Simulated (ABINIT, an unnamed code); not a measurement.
# Aluminum (Fm-3m): electron-phonon coupling, part 4 of 6

How strong is the electron-phonon coupling in Aluminum (Fm-3m)?

ABINIT 10.8.3; DFT PBE, scalar-relativistic, plane waves, PseudoDojo norm-conserving pseudopotentials.

So far. Step 7 (Interpolated phonon bands): All branches are real along the path. Step 8 (Sums over the zone): At 300 K the heat capacity has reached 91 % of the Dulong-Petit value. The relaxed cell has a = 4.039 Å (conventional setting).

## (10) Electron-phonon sums

The double-delta sum over the Fermi surface is done by tetrahedra, which need no width.

The input, eph.abi:

```
# electron-phonon driver
optdriver 7
eph_task 1
getwfk_filepath "nscfo_WFK"
getddb_filepath "all_DDB"
getdvdb_filepath "all_DVDB"
ddb_ngqpt 6 6 6
eph_intmeth 2
eph_fsewin 0.15
symdynmat 0
dipdip 0
dipquad 0
quadquad 0
ph_ngqpt 18 18 18
ph_nqshift 1
ph_qshift 0.0 0.0 0.0
ph_intmeth 1
ph_smear 3.0 meV
ph_ndivsm 8
ph_nqpath 3
ph_qpath 
    0.0 0.0 0.0
    0.5 0.0 0.5
    0.625 0.25 0.625
prtphdos 0

# basis, mesh and filling
ecut 16.0
ngkpt 24 24 24
nshiftk 1
shiftk 0.0 0.0 0.0
istwfk *1
occopt 7
tsmear 0.01
nband 6
nstep 100
diemac 1000000.0
prtebands 0
prtgsr 0

# cell and atoms
acell 5.396704028 5.396704028 5.396704028
rprim 
    0.0 0.7071067812 0.7071067812
    0.7071067812 0.0 0.7071067812
    0.7071067812 0.7071067812 0.0
ntypat 1
znucl 13
natom 1
typat 1
xred 
    0.0 0.0 0.0
pp_dirpath "./pseudo"
pseudos "Al.upf"
```

Run with:

```sh
$ mrgdv merge all_DVDB dfpt_gammao_POT1 dfpt_qo_DS10_POT1 dfpt_qo_DS10_POT2 dfpt_qo_DS10_POT3 dfpt_qo_DS11_POT1 dfpt_qo_DS11_POT3 dfpt_qo_DS12_POT1 dfpt_qo_DS13_POT1 dfpt_qo_DS13_POT2 dfpt_qo_DS14_POT1 dfpt_qo_DS14_POT2 dfpt_qo_DS14_POT3 dfpt_qo_DS15_POT1 dfpt_qo_DS15_POT2 dfpt_qo_DS1_POT1 dfpt_qo_DS1_POT2 dfpt_qo_DS2_POT1 dfpt_qo_DS2_POT2 dfpt_qo_DS3_POT1 dfpt_qo_DS3_POT2 dfpt_qo_DS4_POT1 dfpt_qo_DS5_POT1 dfpt_qo_DS5_POT2 dfpt_qo_DS5_POT3 dfpt_qo_DS6_POT1 dfpt_qo_DS6_POT2 dfpt_qo_DS6_POT3 dfpt_qo_DS7_POT1 dfpt_qo_DS7_POT2 dfpt_qo_DS7_POT3 dfpt_qo_DS8_POT1 dfpt_qo_DS8_POT3 dfpt_qo_DS9_POT1
$ OMP_NUM_THREADS=1 mpirun -n 4 abinit eph.abi > eph.log
```

eph.abo, the main output file:

```text
[banners, grids, parts of the stress and lines that vanish by symmetry left out]
- input  file    -> eph.abi
- output file    -> eph.abo
- root for input  files -> ephi
- root for output files -> epho

 Symmetries : space group Fm -3 m (#225); Bravais cF (face-center cubic)
================================================================================
 Values of the parameters that define the memory need of the present run
     intxc =       0    ionmov =       0      iscf =       7    lmnmax =       6
     lnmax =       6     mgfft =      20  mpssoang =       3    mqgrid =    3001
     natom =       1  nloc_mem =       1    nspden =       1   nspinor =       1
    nsppol =       1      nsym =      48    n1xccc =    2501    ntypat =       1
    occopt =       7   xclevel =       2
-    mband =           6        mffmem =           1         mkmem =         104
       mpw =         348          nfft =        8000          nkpt =         413
================================================================================
================================================================================

--------------------------------------------------------------------------------
------------- Echo of variables that govern the present computation ------------
--------------------------------------------------------------------------------
-
- outvars: echo of selected default values
-   iomode0 =  0 , fftalg0 =312 , wfoptalg0 =  0
-
- outvars: echo of global parameters not present in the input file
-  max_nthreads =    1
-
 -outvars: echo values of preprocessed input variables --------
            acell      5.3967040280E+00  5.3967040280E+00  5.3967040280E+00 Bohr
              amu      2.69815390E+01
        ddb_ngqpt        6    6    6
           dipdip           0
          dipquad           0
             ecut      1.60000000E+01 Hartree
       eph_fsewin      1.50000000E-01 Hartree
-          fftalg         312
           istwfk        1    0    0    0    0    0    0    0    0    0
                         0    0    1    0    0    0    0    0    0    0
                         0    0    0    0    0    0    0    0    0    0
                         0    0    0    0    0    0    0    0    0    0
                         0    0    0    0    0    0    0    0    0    0
                       outvar_i_n : Printing only first  50 k-points.
              ixc     -101130
              kpt      0.00000000E+00  0.00000000E+00  0.00000000E+00
                       4.16666667E-02  0.00000000E+00  0.00000000E+00
                       8.33333333E-02  0.00000000E+00  0.00000000E+00
                       1.25000000E-01  0.00000000E+00  0.00000000E+00
                       [...]
                       outvar_i_n : Printing only first  50 k-points.
         kptrlatt       24    0    0      0   24    0      0    0   24
          kptrlen      1.29520897E+02
P           mkmem         104
            natom           1
            nband           6
            ngfft          20      20      20
             nkpt         413
            nstep         100
             nsym          48
           ntypat           1
              occ      2.000000  1.000000  0.000000  0.000000  0.000000  0.000000
                       2.000000  1.000000  0.000000  0.000000  0.000000  0.000000
                       2.000000  1.000000  0.000000  0.000000  0.000000  0.000000
                       2.000000  1.000000  0.000000  0.000000  0.000000  0.000000
                       [...]
                       prtocc : prtvol=0, do not print more k-points.
           occopt           7
        optdriver           7
       ph_intmeth        1
        ph_ndivsm           8
         ph_ngqpt       18   18   18
        ph_nqpath           3
         ph_smear      1.10247967E-04 Hartree
        prtebands           0
           prtgsr           0
         prtphdos           0
         quadquad           0
            rprim      0.0000000000E+00  7.0710678120E-01  7.0710678120E-01
                       7.0710678120E-01  0.0000000000E+00  7.0710678120E-01
                       7.0710678120E-01  7.0710678120E-01  0.0000000000E+00
          spgroup         225
        symdynmat        0
           symrel      1  0  0   0  1  0   0  0  1      -1  0  0   0 -1  0   0  0 -1
                       0 -1  1   0 -1  0   1 -1  0       0  1 -1   0  1  0  -1  1  0
                      -1  0  0  -1  0  1  -1  1  0       1  0  0   1  0 -1   1 -1  0
                       0  1 -1   1  0 -1   0  0 -1       0 -1  1  -1  0  1   0  0  1
                       [...]
            typat      1
              wtk        0.00007    0.00058    0.00058    0.00058    0.00058    0.00058
                         0.00058    0.00058    0.00058    0.00058    0.00058    0.00058
                         0.00029    0.00043    0.00174    0.00174    0.00174    0.00174
                         0.00174    0.00174    0.00174    0.00174    0.00174    0.00174
                       [...]
                       outvars : Printing only first  50 k-points.
            znucl       13.00000

================================================================================

 chkinp: Checking input parameters for consistency.

================================================================================
== DATASET  1 ==================================================================
-   mpi_nproc: 4, omp_nthreads: 1 (-1 if OMP is not activated)

--- !DatasetInfo
iteration_state: {dtset: 1, }
dimensions: {natom: 1, nkpt: 413, mband: 6, nsppol: 1, nspinor: 1, nspden: 1, mpw: 348, }
cutoff_energies: {ecut:  16.0, pawecutdg:  -1.0, }
electrons: {nelect:   3.00000000E+00, charge:   0.00000000E+00, occopt:   7.00000000E+00, tsmear:   1.00000000E-02, }
meta: {optdriver: 7, eph_task: 1, }
...

 mkfilename: getwfk from: nscfo_WFK

 mkfilename: getddb from: all_DDB

 mkfilename: getdvdb from: all_DVDB

- Reading GS states from WFK file: nscfo_WFK
- Reading DDB from file: all_DDB
- Reading DVDB from file: all_DVDB

  ==== Info on the Cryst% object ====
 Real(R)+Recip(G) space primitive vectors, cartesian coordinates (Bohr,Bohr^-1):
 R(1)=  0.0000000  3.8160460  3.8160460  G(1)= -0.1310257  0.1310257  0.1310257
 R(2)=  3.8160460  0.0000000  3.8160460  G(2)=  0.1310257 -0.1310257  0.1310257
 R(3)=  3.8160460  3.8160460  0.0000000  G(3)=  0.1310257  0.1310257 -0.1310257
 Unit cell volume ucvol=  1.1114011E+02 bohr^3
 Angles (23,13,12)=  6.00000000E+01  6.00000000E+01  6.00000000E+01 degrees
 Time-reversal symmetry is present
 Reduced atomic positions [iatom, xred, symbol]:
    1)    0.0000000  0.0000000  0.0000000  Al

 DDB file with 16 blocks has been read.
- Cannot find dielectric tensor and Born effective charges in DDB file: all_DDB
 Values initialized with zeros.
- Cannot find quadrupole tensor in DDB file: all_DDB
 Values initialized with zeros.
       Homogeneous q point set in the B.Z.
 Grid q points  :      216
 greater than 80, so only write 20 of them
  1)   0.00000000E+00  0.00000000E+00  0.00000000E+00
  2)   1.66666667E-01  0.00000000E+00  0.00000000E+00
  3)   3.33333333E-01  0.00000000E+00  0.00000000E+00
  4)   5.00000000E-01  0.00000000E+00  0.00000000E+00
  5)  -3.33333333E-01  0.00000000E+00  0.00000000E+00
  6)  -1.66666667E-01  0.00000000E+00  0.00000000E+00
  7)   0.00000000E+00  1.66666667E-01  0.00000000E+00
  8)   1.66666667E-01  1.66666667E-01  0.00000000E+00
  9)   3.33333333E-01  1.66666667E-01  0.00000000E+00
 10)   5.00000000E-01  1.66666667E-01  0.00000000E+00
 11)  -3.33333333E-01  1.66666667E-01  0.00000000E+00
 12)  -1.66666667E-01  1.66666667E-01  0.00000000E+00
 13)   0.00000000E+00  3.33333333E-01  0.00000000E+00
 14)   1.66666667E-01  3.33333333E-01  0.00000000E+00
 15)   3.33333333E-01  3.33333333E-01  0.00000000E+00
 16)   5.00000000E-01  3.33333333E-01  0.00000000E+00
 17)  -3.33333333E-01  3.33333333E-01  0.00000000E+00
 18)  -1.66666667E-01  3.33333333E-01  0.00000000E+00
 19)   0.00000000E+00  5.00000000E-01  0.00000000E+00
 20)   1.66666667E-01  5.00000000E-01  0.00000000E+00

 The interatomic forces have been obtained

--- Pseudopotential description ------------------------------------------------
- pspini: atom type   1  psp file is ./pseudo/Al.upf

   1.22442163E+01                                ecore*ucvol(ha*bohr**3)
--------------------------------------------------------------------------------

 Linear tetrahedron method.
 Mesh step:  10.0 (meV) with npts: 3301
 From emin:  -4.6 to emax:  28.4 (eV)
 Number of k-points in the IBZ: 413
 Fermi level:   6.97865592E+00 (eV)
 Total electron DOS at Fermi level in states/eV:   3.83059265E-01
 Total number of electrons at eF:    3.0

- Writing electron DOS to file: epho_EDOS

 ==== Fermi surface info ====
 FS integration done with tetrahedron method
 Total number of k-points in the full mesh: 13824
 For spin: 1
    Number of BZ k-points close to the Fermi surface: 11835 [ 85.6 %]
    Maximum number of bands crossing the Fermi level: 4
    min band: 1
    Max band: 4

 q-point =    0.000000E+00    0.000000E+00    0.000000E+00
 Mode number    Frequency (Ha)  Linewidth (Ha)  Lambda(q,n)
    1        0.000000E+00    0.000000E+00    0.000000E+00
    2        0.000000E+00    0.000000E+00    0.000000E+00
    3        0.000000E+00    0.000000E+00    0.000000E+00

 q-point =    1.666667E-01    0.000000E+00    0.000000E+00
 Mode number    Frequency (Ha)  Linewidth (Ha)  Lambda(q,n)
    1        3.522993E-04    1.070600E-06    2.634131E-01
    2        3.522993E-04    1.070601E-06    2.634132E-01
    3        7.261491E-04    4.684016E-06    2.712690E-01

 q-point =    3.333333E-01    0.000000E+00    0.000000E+00
 Mode number    Frequency (Ha)  Linewidth (Ha)  Lambda(q,n)
    1        5.959731E-04    1.027841E-06    8.837020E-02
    2        5.959731E-04    1.027840E-06    8.837018E-02
    3        1.259209E-03    7.329876E-06    1.411674E-01

 q-point =    5.000000E-01    0.000000E+00    0.000000E+00
 Mode number    Frequency (Ha)  Linewidth (Ha)  Lambda(q,n)
    1        6.384903E-04    1.395460E-06    1.045303E-01
    2        6.384903E-04    1.395459E-06    1.045303E-01
    3        1.422939E-03    1.062821E-05    1.602954E-01

 q-point =    1.666667E-01    1.666667E-01    0.000000E+00
 Mode number    Frequency (Ha)  Linewidth (Ha)  Lambda(q,n)
    1        4.329756E-04    2.350581E-06    3.828968E-01
    2        4.329756E-04    2.350581E-06    3.828968E-01
[...]
q-point =    3.333333E-01    1.666667E-01    0.000000E+00
 Mode number    Frequency (Ha)  Linewidth (Ha)  Lambda(q,n)
[...]
q-point =    5.000000E-01    1.666667E-01    0.000000E+00
 Mode number    Frequency (Ha)  Linewidth (Ha)  Lambda(q,n)
[...]
q-point =   -3.333333E-01    1.666667E-01    0.000000E+00
 Mode number    Frequency (Ha)  Linewidth (Ha)  Lambda(q,n)
[...]
q-point =   -1.666667E-01    1.666667E-01    0.000000E+00
 Mode number    Frequency (Ha)  Linewidth (Ha)  Lambda(q,n)
[...]
q-point =    3.333333E-01    3.333333E-01    0.000000E+00
 Mode number    Frequency (Ha)  Linewidth (Ha)  Lambda(q,n)
[...]
q-point =    5.000000E-01    3.333333E-01    0.000000E+00
 Mode number    Frequency (Ha)  Linewidth (Ha)  Lambda(q,n)
[...]
q-point =   -3.333333E-01    3.333333E-01    0.000000E+00
 Mode number    Frequency (Ha)  Linewidth (Ha)  Lambda(q,n)
[...]
q-point =    5.000000E-01    5.000000E-01    0.000000E+00
 Mode number    Frequency (Ha)  Linewidth (Ha)  Lambda(q,n)
[...]
q-point =    5.000000E-01    3.333333E-01    1.666667E-01
 Mode number    Frequency (Ha)  Linewidth (Ha)  Lambda(q,n)
[...]
3        1.323350E-03    1.022027E-05    1.782159E-01

 q-point =   -3.333333E-01    3.333333E-01    1.666667E-01
 Mode number    Frequency (Ha)  Linewidth (Ha)  Lambda(q,n)
    1        8.534828E-04    2.106495E-06    8.830888E-02
    2        1.139140E-03    8.556197E-06    2.013540E-01
    3        1.334696E-03    1.115354E-05    1.911972E-01

 q-point =   -3.333333E-01    5.000000E-01    1.666667E-01
 Mode number    Frequency (Ha)  Linewidth (Ha)  Lambda(q,n)
    1        9.710755E-04    2.953526E-06    9.564632E-02
    2        1.072859E-03    5.444880E-06    1.444564E-01
    3        1.307463E-03    9.428462E-06    1.684285E-01

 lambda=   0.5333

== END DATASET(S) ==============================================================
================================================================================

 -outvars: echo values of variables after computation
            acell      5.3967040280E+00  5.3967040280E+00  5.3967040280E+00 Bohr
           etotal      0.0000000000E+00
            fcart      0.0000000000E+00  0.0000000000E+00  0.0000000000E+00
           strten      0.0000000000E+00  0.0000000000E+00  0.0000000000E+00
================================================================================
```

Numbers from this step:

- electron-phonon coupling constant: 0.5333
- density of states at the Fermi level: 0.3831 states/eV/cell
- logarithmic mean frequency weighted by the coupling: 295.9 K

Couplings of single modes at the solved wavevectors; frequencies and widths converted from Hartree. Mode couplings, the first 40 of 45 rows:

```csv
q (fractions),mode,frequency (cm⁻¹),lambda,linewidth (GHz)
0.1667 0 0,1,77.3,0.2634,7.04
0.1667 0 0,2,77.3,0.2634,7.04
0.1667 0 0,3,159.4,0.2713,30.82
0.3333 0 0,1,130.8,0.0884,6.76
0.3333 0 0,2,130.8,0.0884,6.76
0.3333 0 0,3,276.4,0.1412,48.23
0.5 0 0,1,140.1,0.1045,9.18
0.5 0 0,2,140.1,0.1045,9.18
0.5 0 0,3,312.3,0.1603,69.93
0.1667 0.1667 0,1,95,0.3829,15.47
0.1667 0.1667 0,2,95,0.3829,15.47
0.1667 0.1667 0,3,171.2,0.5719,75
0.3333 0.1667 0,1,140.2,0.1962,17.26
0.3333 0.1667 0,2,154.2,0.0907,9.64
0.3333 0.1667 0,3,253.8,0.2981,85.87
0.5 0.1667 0,1,155.7,0.1532,16.62
0.5 0.1667 0,2,193.7,0.1166,19.57
0.5 0.1667 0,3,302.4,0.2442,99.89
-0.3333 0.1667 0,1,152.6,0.032,3.33
-0.3333 0.1667 0,2,195.8,0.0857,14.69
-0.3333 0.1667 0,3,293.4,0.1671,64.35
-0.1667 0.1667 0,1,118.4,0.0206,1.29
-0.1667 0.1667 0,2,143.5,0.1803,16.6
-0.1667 0.1667 0,3,219.2,0.9919,213.2
0.3333 0.3333 0,1,161.6,0.1984,23.18
0.3333 0.3333 0,2,161.6,0.1984,23.18
0.3333 0.3333 0,3,263.6,0.325,101
0.5 0.3333 0,1,185.5,0.1141,17.56
0.5 0.3333 0,2,221.2,0.1105,24.19
0.5 0.3333 0,3,300.9,0.1999,80.96
-0.3333 0.3333 0,1,180.2,0.0581,8.44
-0.3333 0.3333 0,2,275.9,0.1944,66.22
-0.3333 0.3333 0,3,279.1,0.3391,118.1
0.5 0.5 0,1,196.1,0.1799,30.94
0.5 0.5 0,2,196.1,0.1799,30.94
0.5 0.5 0,3,331.6,0.1342,66.01
0.5 0.3333 0.1667,1,175.3,0.0932,12.82
0.5 0.3333 0.1667,2,211,0.1322,26.31
0.5 0.3333 0.1667,3,290.4,0.1782,67.25
-0.3333 0.3333 0.1667,1,187.3,0.0883,13.86
```

ω_log is not in the output file: it is worked out here from the mode couplings with the weights of the stars. The run also writes an interpolated α²F; it is smeared by 3 meV, which distorts soft spectra, and is not used here.

λ sums to 0.53 on the q mesh, where the acoustic modes at Γ count as zero; the strongest single coupling, 0.99, is that of mode 3 at q = (-0.1667 0.1667 0) (the Gaussian sums give totals of 0.57 and 0.47).

(Part 4 of 6 ends here.)

[Host names and launcher messages were left out of these logs when they were recorded.]

[Logs are printed without paths, hosts, clocks, repeated set-up lines and the standing remarks that a program may print on its own settings, such as how far it seeks lower states.]

[Hosts, paths, dates, database ids (printed as entryN), source tags and the programs' standing remarks are cut or masked in the printed files.]
